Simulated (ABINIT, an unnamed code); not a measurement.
# How the form of the self-energy moves the gap of ZnS2 (Pa-3), part 2 of 2

Wanted: the gap of ZnS2 (Pa-3) under several approximations, with cost.

ABINIT 10.8.3; LDA and many-body steps on it, plane waves. Known limits of the many-body steps: not at the basis limit; coarse k mesh.

So far. Step 4 (G0W0, Godby-Needs plasmon pole): The gap on the mesh goes from 1.64 eV to 2.68 eV, a correction of +1.04 eV. Step 5 (G0W0, von der Linden-Horsch plasmon pole): Against G0W0 in ABINIT (2×2×2 mesh, 323 bands, screening to 176.9 eV, Godby-Needs plasmon pole), the gap moves by +0.043 eV.

### Step 6. G0W0, Hybertsen-Louie plasmon pole

Level of this step: G0W0 on LDA, plane waves, norm-conserving pseudopotentials (ABINIT).

run.abi reads:

```
acell 3*1.0 Angstrom
rprim 
  5.945430460000 0.000000000000 0.000000000000
  0.000000000000 5.945430460000 0.000000000000
  0.000000000000 0.000000000000 5.945430460000
ntypat 2
znucl 30 16
natom 12
typat 1 1 1 1 2 2 2 2 2 2 2 2
xred 
  0.500000000000 0.500000000000 0.000000000000
  0.500000000000 0.000000000000 0.500000000000
  0.000000000000 0.500000000000 0.500000000000
  0.000000000000 0.000000000000 0.000000000000
  0.100246390000 0.899753610000 0.399753610000
  0.899753610000 0.399753610000 0.100246390000
  0.399753610000 0.100246390000 0.899753610000
  0.600246390000 0.600246390000 0.600246390000
  0.899753610000 0.100246390000 0.600246390000
  0.100246390000 0.600246390000 0.899753610000
  0.600246390000 0.899753610000 0.100246390000
  0.399753610000 0.399753610000 0.399753610000
pp_dirpath "pseudos"
pseudos "Zn.upf, S.upf"
ecut 30
ngkpt 2 2 2
nshiftk 1
shiftk 0 0 0
kptopt 1
chksymbreak 0
istwfk *1
occopt 1
irdwfk 1
optdriver 4
nband 323
gwcalctyp 0
ecutsigx 30
symsigma 1
nkptgw 1
kptgw 
  0.0000000000 0.0000000000 0.0000000000
bdgw 
  63 66
ecuteps 6.5
irdscr 1
ppmodel 2
indata_prefix "in"
outdata_prefix "out"
tmpdata_prefix "tmp"
```

Started as:

```console
OMP_NUM_THREADS=1 mpirun -n 16 abinit run.abi > log
```

Numbers of over 12 decimals in the logs are rounded to 6 here.

Output:

```text
.Version 10.8.3 of ABINIT. v10.8.2 released Aug 2026.

 Symmetries : space group Pa -3 (#205); Bravais cP (primitive cubic)
[... echo of the input left out ...]
== DATASET  1 ==================================================================
-   mpi_nproc: 16, omp_nthreads: 1 (-1 if OMP is not activated)

--- !DatasetInfo
iteration_state: {dtset: 1, }
dimensions: {natom: 12, nkpt: 4, mband: 323, nsppol: 1, nspinor: 1, nspden: 1, mpw: 11152, }
cutoff_energies: {ecut:  30.0, pawecutdg:  -1.0, }
[...]
64   5.708 -15.516 -18.122   1.830   0.844  -0.185 -16.171  -0.655   5.053
       65   7.348 -11.786  -6.981  -4.329   0.849  -0.178 -11.382   0.404   7.752
       66   7.832 -13.778  -8.628  -4.505   0.849  -0.178 -13.230   0.548   8.380

== END DATASET(S) ==============================================================
================================================================================

 -outvars: echo values of variables after computation  --------
           etotal      0.0000000000E+00
            nband         323
             nkpt           4
          spgroup         205
 [... the other variables as echoed above ...]

 Calculation completed.
```

This step gave:

| Property | Result |
| --- | --- |
| G0W0 gap on the points computed | 2.699 eV |
| starting gap on the mesh | 1.640 eV |
| k of the valence top | 0, 0, 0 |
| k of the conduction bottom | 0, 0, 0 |
| least direct G0W0 gap on the computed points | 2.699 eV |

Against G0W0 in ABINIT (2×2×2 mesh, 323 bands, screening to 176.9 eV, Godby-Needs plasmon pole), the gap moves by +0.022 eV.

### Step 7. One-shot Hartree-Fock

This step: one-shot Hartree-Fock on LDA, plane waves, norm-conserving pseudopotentials.

Edit run.abi of step 6 so:

```diff
@@ -34,4 +34,4 @@
 optdriver 4
-nband 323
-gwcalctyp 0
+nband 68
+gwcalctyp 5
 ecutsigx 30
@@ -43,5 +43,4 @@
   63 66
-ecuteps 6.5
-irdscr 1
-ppmodel 2
+ixc_sigma 40
+fftgw 31
 indata_prefix "in"
```

Output:

```text
.Version 10.8.3 of ABINIT. v10.8.2 released Aug 2026.

 Symmetries : space group Pa -3 (#205); Bravais cP (primitive cubic)
[... echo of the input left out ...]
== DATASET  1 ==================================================================
-   mpi_nproc: 16, omp_nthreads: 1 (-1 if OMP is not activated)

--- !DatasetInfo
iteration_state: {dtset: 1, }
dimensions: {natom: 12, nkpt: 4, mband: 68, nsppol: 1, nspinor: 1, nspden: 1, mpw: 11152, }
cutoff_energies: {ecut:  30.0, pawecutdg:  -1.0, }
[...]
64   5.708 -15.516 -18.122   0.000   1.000   0.000 -18.122  -2.606   3.102
       65   7.348 -11.786  -6.981   0.000   1.000   0.000  -6.981   4.805  12.153
       66   7.832 -13.778  -8.628   0.000   1.000   0.000  -8.628   5.150  12.982

== END DATASET(S) ==============================================================
================================================================================

 -outvars: echo values of variables after computation  --------
           etotal      0.0000000000E+00
            nband          68
             nkpt           4
          spgroup         205
 [... the other variables as echoed above ...]

 Calculation completed.
```

This step gave:

* quasiparticle gap on the points computed: 9.051 eV
* starting gap on the mesh: 1.640 eV
* k of the valence top: 0, 0, 0
* k of the conduction bottom: 0, 0, 0
* least direct quasiparticle gap on the computed points: 9.051 eV

Against G0W0 in ABINIT (2×2×2 mesh, 323 bands, screening to 176.9 eV, Godby-Needs plasmon pole), the gap moves by +6.374 eV.

### Step 8. The runs together

| run | mesh | bands | screening cutoff (eV) | DFT gap (eV) | gap on the mesh (eV) | direct (eV) | ε∞ used |
| --- | --- | --- | --- | --- | --- | --- | --- |
| G0W0, Godby-Needs plasmon pole | 2×2×2 | 323 | 176.9 | 1.640 | 2.677 | 2.677 | 9.60 |
| G0W0, von der Linden-Horsch plasmon pole | 2×2×2 | 323 | 176.9 | 1.640 | 2.720 | 2.720 | 9.60 |
| G0W0, Hybertsen-Louie plasmon pole | 2×2×2 | 323 | 176.9 | 1.640 | 2.699 | 2.699 | 9.60 |
| one-shot Hartree-Fock | 2×2×2 | - | - | 1.640 | 9.051 | 9.051 | - |

### Step 9. Summary of results

| Quantity | Value |
| --- | --- |
| G0W0, Godby-Needs plasmon pole | 2.677 eV |
| G0W0, von der Linden-Horsch plasmon pole | 2.720 eV |
| G0W0, Hybertsen-Louie plasmon pole | 2.699 eV |
| one-shot Hartree-Fock | 9.051 eV |
| known limits | not at the basis limit; coarse k mesh |

In words: G0W0, von der Linden-Horsch plasmon pole: +0.043 eV against G0W0, Godby-Needs plasmon pole. G0W0, Hybertsen-Louie plasmon pole: +0.022 eV against G0W0, Godby-Needs plasmon pole. One-shot Hartree-Fock: +6.374 eV against G0W0, Godby-Needs plasmon pole. Bare exchange alone opens the gap to 9.05 eV; against G0W0, correlation takes back 6.37 eV. Bands and cutoff are finite, so the gap is not at the basis limit. The miss can reach some tenths of an eV and take either sign; the mesh is an error of its own. In the G0W0 runs levels were corrected at 1 k point alone, so a gap called «on the mesh» is the least over those, and an edge elsewhere would be missed. A denser mesh or path gives a starting gap of 1.26 eV: the GW mesh misses a band edge, so its gaps are not the fundamental one. The 2×2×2 mesh is coarse for this cell, which bears on the long-range parts of exchange and screening.

[Paths, hosts, dates, memory and timing lines, banners, echoed tables and standing remarks are left out of the program output.]

[Logs are printed without paths, hosts, clocks, repeated set-up lines and the standing remarks that a program may print on its own settings, such as how far it seeks lower states.]

[Runs of the session that timed out or met a known fault of the program may be left out.]

[Hosts, paths, dates, database ids (printed as entryN), source tags and the programs' standing remarks are cut or masked in the printed files.]

[G0W0 gaps are taken among the corrected bands and points alone; a level outside them can change the order at an edge.]

[Where the unnamed code stands beside ABINIT at settings called matched, ABINIT's density can come from a denser mesh and the files from another edition; pairs whose starting gaps differed by over 0.03 eV were left out, so agreement reads better than it is.]
